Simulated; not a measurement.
# The hydrogen interstitial H_i (antibonding, by C) in SiC (P6_3mc) at charge −1

How does the lattice of SiC (P6_3mc) respond to H_i (antibonding, by C) at charge −1, and which states lie at the filling edge? The model is a cell of 108 host atoms with 1 H put in.

Method: plane-wave PAW DFT, r2SCAN; relaxation and single points of a defect supercell at fixed charge in a uniform background.

## Step 1: Set-up

The cell holds 109 atoms: 54 Si, 54 C and 1 H. Cell: a = 9.097 Å, b = 9.097 Å, c = 14.881 Å, α = 90.0°, β = 90.0°, γ = 120.0°. It derives from SiC (space group P6_3mc). Nearest the centre at fractional (0.491, 0.509, 0.566): H109 at 0.00 Å, C59 at 1.08 Å, Si51 at 1.81 Å, Si101 at 1.81 Å, Si53 at 1.81 Å, C57 at 2.24 Å, C71 at 2.24 Å, C23 at 2.24 Å. The cell carries charge −1.

Known beforehand: the electronic dielectric constant, (7.09, 7.09, 7.35), and the static one, (10.43, 10.43, 10.95), computed on the host (DFPT, PBEsol, on the r2SCAN cell), and a cell off the functional's own equilibrium shifts the ionic part.

The relaxed host is scaled by −1.5 % along all axes; the dielectric constants are those of the unstrained host.

The cell's shortest repeat is 9.1 Å.

## Step 2: Relaxing the atoms, r2SCAN

Each atom starts 0.05 Å or so off its site in a random direction: a symmetric start keeps its symmetry, and would miss off-centre moves and Jahn–Teller distortions. Forces are taken at one point at (¼, ¼, ¼). The cell holds 1 electron more than the neutral one, with a uniform background that keeps it neutral on the whole.

Contents of qm1.relax/input.yaml:

```yaml
crystal:
  lattice:
    - [9.097455, 0.0, 0.0]
    - [-4.5487275, 7.87862714, 0.0]
    - [0.0, 0.0, 14.88124644]
  atoms:
    - { symbol: Si, position: [0.11111111, 0.22222222, 0.8329854] }
    - { symbol: Si, position: [0.22222222, 0.11111111, 0.3329854] }
    - { symbol: Si, position: [0.22222222, 0.11111111, 0.66650102] }
[... 1 atom line left out ...]
    - { symbol: Si, position: [0.0, 0.0, 0.49972248] }
[... 3 atom lines left out ...]
    - { symbol: C, position: [0.11111111, 0.22222222, 0.70799668] }
[... 1 atom line left out ...]
    - { symbol: C, position: [0.22222222, 0.11111111, 0.54152848] }
[... 2 atom lines left out ...]
    - { symbol: Si, position: [0.22222222, 0.44444444, 0.3329854] }
    - { symbol: Si, position: [0.22222222, 0.44444444, 0.66650102] }
[... 1 atom line left out ...]
    - { symbol: Si, position: [0.0, 0.33333333, 0.49972248] }
[... 3 atom lines left out ...]
    - { symbol: C, position: [0.11111111, 0.55555556, 0.70799668] }
[... 1 atom line left out ...]
    - { symbol: C, position: [0.22222222, 0.44444444, 0.54152848] }
[... 3 atom lines left out ...]
    - { symbol: Si, position: [0.22222222, 0.77777778, 0.66650102] }
[... 1 atom line left out ...]
    - { symbol: Si, position: [0.0, 0.66666667, 0.49972248] }
[... 5 atom lines left out ...]
    - { symbol: C, position: [0.22222222, 0.77777778, 0.54152848] }
[... 1 atom line left out ...]
    - { symbol: Si, position: [0.44444444, 0.22222222, 0.8329854] }
[... 1 atom line left out ...]
    - { symbol: Si, position: [0.55555556, 0.11111111, 0.66650102] }
[... 1 atom line left out ...]
    - { symbol: Si, position: [0.33333333, 0.0, 0.49972248] }
[... 3 atom lines left out ...]
    - { symbol: C, position: [0.44444444, 0.22222222, 0.70799668] }
[... 1 atom line left out ...]
    - { symbol: C, position: [0.55555556, 0.11111111, 0.54152848] }
[... 1 atom line left out ...]
    - { symbol: Si, position: [0.44444444, 0.55555556, 0.8329854] }
    - { symbol: Si, position: [0.55555556, 0.44444444, 0.3329854] }
    - { symbol: Si, position: [0.55555556, 0.44444444, 0.66650102] }
[... 1 atom line left out ...]
    - { symbol: Si, position: [0.33333333, 0.33333333, 0.49972248] }
[... 2 atom lines left out ...]
    - { symbol: C, position: [0.33333333, 0.33333333, 0.37436694] }
    - { symbol: C, position: [0.44444444, 0.55555556, 0.70799668] }
[... 1 atom line left out ...]
    - { symbol: C, position: [0.55555556, 0.44444444, 0.54152848] }
[... 2 atom lines left out ...]
    - { symbol: Si, position: [0.55555556, 0.77777778, 0.3329854] }
    - { symbol: Si, position: [0.55555556, 0.77777778, 0.66650102] }
[... 1 atom line left out ...]
    - { symbol: Si, position: [0.33333333, 0.66666667, 0.49972248] }
[... 2 atom lines left out ...]
    - { symbol: C, position: [0.33333333, 0.66666667, 0.37436694] }
    - { symbol: C, position: [0.44444444, 0.88888889, 0.70799668] }
[... 1 atom line left out ...]
    - { symbol: C, position: [0.55555556, 0.77777778, 0.54152848] }
[... 5 atom lines left out ...]
    - { symbol: Si, position: [0.66666667, 0.0, 0.49972248] }
[... 7 atom lines left out ...]
    - { symbol: Si, position: [0.77777778, 0.55555556, 0.8329854] }
[... 1 atom line left out ...]
    - { symbol: Si, position: [0.88888889, 0.44444444, 0.66650102] }
[... 1 atom line left out ...]
    - { symbol: Si, position: [0.66666667, 0.33333333, 0.49972248] }
[... 2 atom lines left out ...]
    - { symbol: C, position: [0.66666667, 0.33333333, 0.37436694] }
    - { symbol: C, position: [0.77777778, 0.55555556, 0.70799668] }
[... 1 atom line left out ...]
    - { symbol: C, position: [0.88888889, 0.44444444, 0.54152848] }
[... 2 atom lines left out ...]
    - { symbol: Si, position: [0.88888889, 0.77777778, 0.3329854] }
    - { symbol: Si, position: [0.88888889, 0.77777778, 0.66650102] }
[... 1 atom line left out ...]
    - { symbol: Si, position: [0.66666667, 0.66666667, 0.49972248] }
[... 2 atom lines left out ...]
    - { symbol: C, position: [0.66666667, 0.66666667, 0.37436694] }
    - { symbol: C, position: [0.77777778, 0.88888889, 0.70799668] }
[... 1 atom line left out ...]
    - { symbol: C, position: [0.88888889, 0.77777778, 0.54152848] }
[... 1 atom line left out ...]
    - { symbol: H, position: [0.490717, 0.509283, 0.565909] }
  host:
    repeats: [3, 3, 1]
    atoms:
      - { symbol: Si, position: [0.33333333, 0.66666667, 0.8329854] }
      - { symbol: Si, position: [0.66666667, 0.33333333, 0.3329854] }
      # ... 10 more atoms of the perfect host
total_charge: -1
basis:
  ecutwfc: 500
  xc_grid: 2
hamiltonian:
  xc: r2scan
  pseudopotentials: { kind: paw, paw: { folder: soft_1 } }
kpoints:
  mp_grid: { grid: [1, 1, 1], shift: [0.25, 0.25, 0.25] }
scf:
  occupations: { method: fixed }
  max_iter: 60
output:
  forces: true
  charged_corrections:
    epsilon: [7.09, 7.09, 7.35]
    static_epsilon: [10.43, 10.43, 10.95]
    defect_position: [0.490717, 0.509283, 0.565909]
relax:
  f_tol: 0.02
  max_steps: 80
  random_displacement: { amplitude: 0.05, seed: 5323 }
checkpoint:
  write: "../qm1.relax.run"
  compress: false
  write_wavefunctions: true
  write_every: 100000
```

Started as:

```bash
$ dft run input.yaml --threads 4 --pin off --max-ram 15073MiB --backend cpu --events-out ev --progress --plain --runs-dir out
```

Numbers of over 12 decimals in the logs are rounded to 6 here.

What it wrote:

```text
[... repeated set-up lines and file paths are left out, and long positions are rounded to six places ...]
Engine: dft, aarch64-unknown-linux-gnu
Pseudopotentials: kind: paw
Pseudopotential: Si, paw, valence charge 4, recommended cutoff 500 eV (meta_gga), soft_1/Si.paw
Pseudopotential: C, paw, valence charge 4, recommended cutoff 500 eV (meta_gga), soft_1/C.paw
Pseudopotential: H, paw, valence charge 1, recommended cutoff 500 eV (meta_gga), soft_1/H.paw
Functional definition: r2SCAN
  parameter k0 = 0.174
  parameter k1 = 0.065
  parameter a1 = 4.9479
  exchange = r2scan_x(k0 = k0, k1 = k1, a1 = a1)
  correlation = r2scan_c
Crystal: 109 atoms, lattice volume = 1066.620 Å³
Basis set: ecut = 500 eV, 27187 PW (Γ), exchange–correlation on 144×144×240 points (8 copies of the dense FFT grid, shifted against one another)
Bands: 326, of which v1, the nominal top of the filled ones, is band 217 counted from 1 (216 counted from 0)
Symmetry: 1 space group operations
k-points: 1
Non-local potential: Si, projectors of the file, l = 0: 2, l = 1: 2, l = 2: 1
Non-local potential: C, projectors of the file, l = 0: 2, l = 1: 2, l = 2: 1
Non-local potential: H, projectors of the file, l = 0: 2, l = 1: 1
PAW form: soft (Blöchl's): semilocal exchange-correlation on the pseudo side does not see the compensation charge
PAW frozen core: Si, regenerated for the run's functional (the file was generated under x = pbe(κ = 0.804, μ = 0.219515), c = pbe(β = 0.066725))
PAW frozen core: C, regenerated for the run's functional (the file was generated under x = pbe(κ = 0.804, μ = 0.219515), c = pbe(β = 0.066725))
PAW one-centre angular grid: Si, 302 points (default); XC on 160 Gauss nodes
PAW one-centre angular grid: C, 302 points (default); XC on 219 of its mesh's 2255 points in the sphere
PAW one-centre angular grid: H, 302 points (default); XC on 160 Gauss nodes
Initial density: superposition of atomic densities (chi_scale 0.1, normalization cell, long waves kept (reshape's long-wave potential 0.02 eV rms))
Initial wavefunctions: pseudopotential atomic-orbital guess
Functional: x = r2scan, c = r2scan; τ floored in thin density (d = 2e-4 eV/Å³)
SCF iter   1: F=—  HF=-48191.080267 eV  |F-HF|=—  |Δ(HF+E_count)|=         —  Δρ=1.40e-1  dr2=2.51e2  dr2_τ=3.05e1  ethr=3.10e-3  ⟨swp⟩=5.0  Hψ=1116  notcnv=0  defer=105
preconditioner: auto → Resta (q_TF=auto, 2.349 Å⁻¹)  ε∞=3.8  [insulator: Δε(μ)=0.042 eV  Ē_g=14.128 eV  n_scr=244 (ndim 8)  ℏωp=23.7 eV  f_vac=0.000  ε∞_Penn≈3.8]
SCF iter   2: F=—  HF=-48127.896445 eV  |F-HF|=—  |Δ(HF+E_count)|=    6.32e1  Δρ=5.16e-2  dr2=2.68e1  dr2_τ=2.81e0  ethr=3.10e-3  ⟨swp⟩=3.0  Hψ=722  notcnv=0  defer=105
SCF iter   3: F=—  HF=-48128.842673 eV  |F-HF|=—  |Δ(HF+E_count)|=   9.46e-1  Δρ=1.89e-2  dr2=2.60e0  dr2_τ=8.83e-2  ethr=3.10e-3  ⟨swp⟩=2.0  Hψ=511  notcnv=0  defer=105
SCF iter   4: F=—  HF=-48129.502601 eV  |F-HF|=—  |Δ(HF+E_count)|=   6.60e-1  Δρ=3.63e-3  dr2=1.41e0  dr2_τ=9.20e-3  ethr=5.99e-4  ⟨swp⟩=5.0  Hψ=533  notcnv=0  defer=106
SCF iter   5: F=—  HF=-48129.334424 eV  |F-HF|=—  |Δ(HF+E_count)|=   1.68e-1  Δρ=1.36e-3  dr2=2.66e-2  dr2_τ=1.10e-3  ethr=3.24e-4  ⟨swp⟩=3.0  Hψ=341  notcnv=0  defer=107
SCF iter   6: F=—  HF=-48129.337632 eV  |F-HF|=—  |Δ(HF+E_count)|=   3.21e-3  Δρ=4.83e-4  dr2=1.49e-2  dr2_τ=1.41e-4  ethr=6.13e-6  ⟨swp⟩=4.0  Hψ=443  notcnv=0  defer=107
SCF iter   7: F=—  HF=-48129.336723 eV  |F-HF|=—  |Δ(HF+E_count)|=   9.10e-4  Δρ=1.61e-4  dr2=5.61e-4  dr2_τ=1.36e-5  ethr=3.43e-6  ⟨swp⟩=3.0  Hψ=438  notcnv=0  defer=107
SCF iter   8: F=—  HF=-48129.336462 eV  |F-HF|=—  |Δ(HF+E_count)|=   2.60e-4  Δρ=5.99e-5  dr2=3.77e-5  dr2_τ=8.63e-7  ethr=1.29e-7  ⟨swp⟩=3.0  Hψ=489  notcnv=0  defer=106
SCF iter   9: F=-48129.336459 eV  HF=-48129.336464 eV  |F-HF|=4.26e-6  |Δ(HF+E_count)|=   1.42e-6  Δρ=1.91e-5  dr2=6.68e-6  dr2_τ=1.45e-7  ethr=2.30e-9  ⟨swp⟩=5.0  Hψ=928  notcnv=0
SCF 1 converged in 9 iterations: F = -48129.336459 eV  dr2 = 6.68e-6
  greatest PAW one-centre occupation: 0.680 electrons in one spin orbital (limit 2), on the C atom at site 58 (counted from 0), in its partial waves of l = 0
relax step   1: F+E_penalty+E_count = -48129.33645933 eV  Δ(F+E_penalty+E_count) = +0.000e0 eV  max|allowed force component| = 3.623e0 eV/Å  Δτ_max = 0.0000 Å  (9 SCF iters, dr2 threshold 1.00e-5 eV, accepted)
[... the SCF cycles and remarks between the steps are left out from here to the last step ...]
relax step   2: F+E_penalty+E_count = -48132.83759797 eV  Δ(F+E_penalty+E_count) = -3.501e0 eV  max|allowed force component| = 1.787e0 eV/Å  Δτ_max = 0.0888 Å  (7 SCF iters, dr2 threshold 1.00e-4 eV, accepted)
relax step   3: F+E_penalty+E_count = -48134.03945183 eV  Δ(F+E_penalty+E_count) = -1.202e0 eV  max|allowed force component| = 7.166e-1 eV/Å  Δτ_max = 0.2000 Å  (6 SCF iters, dr2 threshold 1.00e-4 eV, accepted)
relax step   4: F+E_penalty+E_count = -48133.99062437 eV  Δ(F+E_penalty+E_count) = +4.883e-2 eV  max|allowed force component| = 1.218e0 eV/Å  Δτ_max = 0.1144 Å  (6 SCF iters, dr2 threshold 8.26e-5 eV, rejected (line search))
relax step   5: F+E_penalty+E_count = -48134.10545055 eV  Δ(F+E_penalty+E_count) = -6.600e-2 eV  max|allowed force component| = 2.606e-1 eV/Å  Δτ_max = 0.0216 Å  (7 SCF iters, accepted)
relax step   6: F+E_penalty+E_count = -48134.11803196 eV  Δ(F+E_penalty+E_count) = -1.258e-2 eV  max|allowed force component| = 3.782e-1 eV/Å  Δτ_max = 0.1000 Å  (6 SCF iters, dr2 threshold 8.98e-6 eV, accepted)
relax step   7: F+E_penalty+E_count = -48134.18345334 eV  Δ(F+E_penalty+E_count) = -6.542e-2 eV  max|allowed force component| = 6.003e-1 eV/Å  Δτ_max = 0.1500 Å  (6 SCF iters, dr2 threshold 1.89e-5 eV, accepted)
relax step   8: F+E_penalty+E_count = -48134.33257110 eV  Δ(F+E_penalty+E_count) = -1.491e-1 eV  max|allowed force component| = 1.329e0 eV/Å  Δτ_max = 0.1980 Å  (6 SCF iters, dr2 threshold 1.00e-4 eV, accepted)
relax step   9: F+E_penalty+E_count = -48134.50207084 eV  Δ(F+E_penalty+E_count) = -1.695e-1 eV  max|allowed force component| = 1.871e0 eV/Å  Δτ_max = 0.1948 Å  (5 SCF iters, dr2 threshold 1.00e-4 eV, accepted)
relax step  10: F+E_penalty+E_count = -48134.64708707 eV  Δ(F+E_penalty+E_count) = -1.450e-1 eV  max|allowed force component| = 9.430e-1 eV/Å  Δτ_max = 0.0686 Å  (5 SCF iters, dr2 threshold 1.00e-4 eV, accepted)
relax step  11: F+E_penalty+E_count = -48134.71361735 eV  Δ(F+E_penalty+E_count) = -6.653e-2 eV  max|allowed force component| = 1.804e-1 eV/Å  Δτ_max = 0.2000 Å  (4 SCF iters, dr2 threshold 1.00e-4 eV, accepted)
relax step  12: F+E_penalty+E_count = -48134.71553529 eV  Δ(F+E_penalty+E_count) = -1.918e-3 eV  max|allowed force component| = 1.732e-1 eV/Å  Δτ_max = 0.1035 Å  (5 SCF iters, dr2 threshold 2.03e-6 eV, accepted)
relax step  13: F+E_penalty+E_count = -48134.72487322 eV  Δ(F+E_penalty+E_count) = -9.338e-3 eV  max|allowed force component| = 1.011e-1 eV/Å  Δτ_max = 0.0057 Å  (5 SCF iters, dr2 threshold 1.88e-6 eV, accepted)
relax step  14: F+E_penalty+E_count = -48134.72551470 eV  Δ(F+E_penalty+E_count) = -6.415e-4 eV  max|allowed force component| = 7.093e-2 eV/Å  Δτ_max = 0.0498 Å  (4 SCF iters, dr2 threshold 3.48e-6 eV, accepted)
relax step  15: F+E_penalty+E_count = -48134.72648668 eV  Δ(F+E_penalty+E_count) = -9.720e-4 eV  max|allowed force component| = 1.129e-2 eV/Å  Δτ_max = 0.0048 Å  (4 SCF iters, dr2 threshold 1.71e-6 eV, accepted)
iter 1 solved again at ethr=1.09e-10 eV; its pass at ethr=3.10e-3 eV (dr2=4.73e-7 eV) is discarded
SCF iter   1: F=—  HF=-48134.726487 eV  |F-HF|=—  |Δ(HF+E_count)|=         —  Δρ=8.18e-6  dr2=4.73e-7  dr2_τ=1.65e-8  ethr=1.09e-10  ⟨swp⟩=1.0  Hψ=735  notcnv=0  defer=107
SCF iter   2: F=—  HF=-48134.726487 eV  |F-HF|=—  |Δ(HF+E_count)|=   1.54e-7  Δρ=4.88e-6  dr2=1.40e-7  dr2_τ=3.70e-9  ethr=1.09e-10  ⟨swp⟩=3.0  Hψ=386  notcnv=0  defer=107
SCF iter   3: F=-48134.726487 eV  HF=-48134.726487 eV  |F-HF|=3.38e-9  |Δ(HF+E_count)|=   1.06e-7  Δρ=9.64e-7  dr2=1.44e-8  dr2_τ=6.91e-10  ethr=2.30e-11  ⟨swp⟩=4.0  Hψ=927  notcnv=0
SCF 16 converged in 3 iterations: F = -48134.726487 eV  dr2 = 1.44e-8
relax step  16: F+E_penalty+E_count = -48134.72648680 eV  Δ(F+E_penalty+E_count) = -1.183e-7 eV  max|allowed force component| = 1.133e-2 eV/Å  Δτ_max = 0.0000 Å  (3 SCF iters, accepted)
NSCF: frozen V_eff on 1 k-points
the band table was solved once a step of the walk had ended and its energy, with any forces and stress, was formed, with the checks that follow a solve (1688 applications of the Hamiltonian). They found nothing against the state; [...]
iter 1 solved again at ethr=3.30e-12 eV; its pass at ethr=3.10e-3 eV (dr2=1.43e-8 eV) is discarded
SCF iter   1: F=—  HF=-48134.726487 eV  |F-HF|=—  |Δ(HF+E_count)|=         —  Δρ=9.65e-7  dr2=1.44e-8  dr2_τ=6.92e-10  ethr=3.30e-12  ⟨swp⟩=1.0  Hψ=905  notcnv=0
SCF iter   2: F=-48134.726487 eV  HF=-48134.726487 eV  |F-HF|=1.91e-9  |Δ(HF+E_count)|=   1.89e-9  Δρ=5.65e-7  dr2=2.34e-9  dr2_τ=8.09e-11  ethr=3.30e-12  ⟨swp⟩=4.0  Hψ=679  notcnv=0
SCF 17 converged in 2 iterations: F = -48134.726487 eV  dr2 = 2.34e-9
NSCF: frozen V_eff on 1 k-points
the band table was solved once a step of the walk had ended and its energy, with any forces and stress, was formed, with the checks that follow a solve (1064 applications of the Hamiltonian). They found nothing against the state; [...]
SCF converged after 2 iterations
Free energy (F): -48134.726487 eV
Harris-Foulkes:  -48134.726487 eV  (|F-HF|=1.91e-9)
Internal energy: -48134.726487 eV  (E = F + TS)
E sigma→0 (E₀):  -48134.726487 eV
Fermi energy:    12.015228 eV
--- Per-component energies (eV) ---
  E_band       = 1573.626147
  E_kinetic    = 7394.365889
  E_local      = -5011.583498  (includes V_loc(G=0)·N_el)
  E_nonlocal   = 2414.000093
  E_hartree    = 1729.178289
  E_xc         = -5550.004528
  E_vxc        = -6462.681801  (∫ρ·V_xc dr)
  E_paw        = -33488.090454  (= ΣΔE_a)
  E_vpaw       = -519.309969  (= ΣTr[D̂ρ^β])
  E_aug_tail   = 0.000668  (compensation charges beyond the density's cutoff)
  E_vtau       = 300.478181  (kinetic-family band-sum trace: ∫τ·v_τ [+ j·A + Jᵃ·Aᵃ] dr)
  E_ewald      = -15617.127767
  E_core_change = -5.465177  (= ΣΔE_core)
  E_smearing   = -0.000000  (= −TS)
  E_closure    = 0.000000  (closes the sum)
  E_deformation_potential = -18.949023  (in the stress; not in F)
  Σ components = -48134.726487   (vs F -48134.726487, Δ=0.00e0)
--- Forces (eV/Å), atoms counted from 1 ---
  atom   1  Si    -0.00177563     0.00235905    -0.00143298
  atom   2  Si     0.00352637     0.00008064     0.00132547
  [... 12 atoms left out ...]
  atom  15  Si    -0.00647199    -0.00414971    -0.00221108
  [... 7 atoms left out ...]
  atom  23  C     -0.00214926     0.00032251     0.00075867
  [... 27 atoms left out ...]
  atom  51  Si    -0.00216228     0.00256190     0.00912683
  [... 1 atom left out ...]
  atom  53  Si     0.00196557    -0.00132347    -0.00114243
  [... 3 atoms left out ...]
  atom  57  C      0.00679580     0.00034098     0.00151188
  [... 1 atom left out ...]
  atom  59  C     -0.00361857     0.00229714     0.00257394
  [... 3 atoms left out ...]
  atom  63  Si    -0.00224823     0.00470577     0.00047553
  [... 7 atoms left out ...]
  atom  71  C      0.00059212     0.00159718    -0.00357418
  [... 29 atoms left out ...]
  atom 101  Si    -0.00067616    -0.00002005     0.00529634
  [... 7 atoms left out ...]
  atom 109  H      0.00409941    -0.00368127     0.00229094
  max |Σ_I F_I| component: 1.14e-2 eV/Å
--- Charged-cell corrections in eV (Makov–Payne, q = -1.000 e, ε = [10.430, 10.430, 10.950]) ---
  F (periodic)     = -48134.726487  (uncorrected; the corrections below are reported, never added to it)
  E_corr1          = +0.169059  (monopole, q²α_M/2ε̄L, of the cell on which ε is isotropic)
  F Makov-Payne    = -48134.557428  (F + E_corr1; no measured alignment; for a localised charge, not one spread in a band: unchecked)
  no potential alignment in this run, which stands beside a crystal: run the host's input off dft write-host-input, and read the two finished runs by dft place-levels (neither reads a slab, a wire or a sheet, whose cell leaves a vacuum)
--- Band table (eV) ---
  k-point 0: bands = ["-6.2655", "-5.9589", "-5.7727", "-5.7438", [... 318 left out ...] "19.0447", "19.0854", "19.1127", "19.1540"]
--- Relaxed structure (16 steps of the walk, 15 accepted, 0 SCFs on fresh bases) ---
  F+E_penalty+E_count = -48134.72648680 eV   max|allowed force component| = 1.133e-2 eV/Å
  atoms:
    - { symbol: Si, position: [0.111087, 0.222143, 0.832580] }
    - { symbol: Si, position: [0.220373, 0.111896, 0.331295] }
    [... 12 atoms left out ...]
    - { symbol: Si, position: [0.221643, 0.445574, 0.665487] }
    [... 7 atoms left out ...]
    - { symbol: C, position: [0.221288, 0.445137, 0.540216] }
    [... 27 atoms left out ...]
    - { symbol: Si, position: [0.555442, 0.444757, 0.714476] }
    [... 1 atom left out ...]
    - { symbol: Si, position: [0.327903, 0.332650, 0.495439] }
    [... 3 atoms left out ...]
    - { symbol: C, position: [0.440081, 0.560128, 0.708011] }
    [... 1 atom left out ...]
    - { symbol: C, position: [0.554391, 0.446025, 0.524641] }
    [... 3 atoms left out ...]
    - { symbol: Si, position: [0.554658, 0.778599, 0.665478] }
    [... 7 atoms left out ...]
    - { symbol: C, position: [0.555215, 0.779028, 0.540191] }
    [... 29 atoms left out ...]
    - { symbol: Si, position: [0.667745, 0.672424, 0.495346] }
    [... 7 atoms left out ...]
    - { symbol: H, position: [0.553805, 0.447548, 0.596839] }
```

Elapsed: 5.6 min, on 4 threads of Arm Neoverse V2, shared host; peak memory 2.8 GiB; 22 min of CPU time.

Relaxation path:

```csv
step,energy less that of the first step (eV),largest force component (eV/Å)
1,0.0000,3.6231
2,-3.5011,1.7872
3,-4.7030,0.7166
4,-4.6542,1.2182
5,-4.7690,0.2606
6,-4.7816,0.3782
7,-4.8470,0.6003
8,-4.9961,1.3293
9,-5.1656,1.8707
10,-5.3106,0.9430
11,-5.3772,0.1804
12,-5.3791,0.1732
13,-5.3884,0.1011
14,-5.3891,0.0709
15,-5.3900,0.0113
16,-5.3900,0.0113
```

Relaxation step 4 was tried and not accepted.

The atoms that moved most (Å, from the sites as typed, ahead of the random displacement, the mean shift of all atoms taken out):

```csv
atom,dx,dy,dz,length
H109,0.857,-0.489,0.463,1.089
Si51,-0.001,0.000,0.716,0.716
C59,-0.016,0.010,-0.249,0.250
Si101,-0.014,0.043,-0.063,0.077
Si53,-0.044,-0.008,-0.061,0.076
C93,0.057,0.039,0.001,0.069
C45,-0.004,-0.068,0.000,0.068
C57,-0.059,0.034,0.003,0.068
```

The largest force component ends at 0.0113 eV/Å, within the tolerance of 0.02 eV/Å. The energy fell by 5.39 eV, counted from the randomly displaced start.

Neighbours of H109 at the end:

```csv
atom,distance (Å)
C59,1.075
Si51,1.751
Si101,2.328
Si53,2.333
Si89,2.345
C57,2.432
C93,2.468
C45,2.474
```

Among the bonds that opened: Si51–C59 1.86 to 2.83 Å.

Among the atoms that came to bonding distance: Si51–Si37 2.47 Å (from 3.03); Si51–Si49 2.47 Å (from 3.03); Si51–Si85 2.47 Å (from 3.03).

[end of part 1 of 2]

[Logs are printed without paths, hosts, clocks, repeated set-up lines and the standing remarks that a program may print on its own settings, such as how far it seeks lower states.]

[Hosts, paths, dates, database ids (printed as entryN), source tags and the programs' standing remarks are cut or masked in the printed files.]

[A defect's name tells the site on which it was built; relaxed atoms can leave that site.]

[For some hosts the program warned that the k-mesh of the response run may be too coarse for force constants and the static dielectric constant; such warnings are not shown here.]
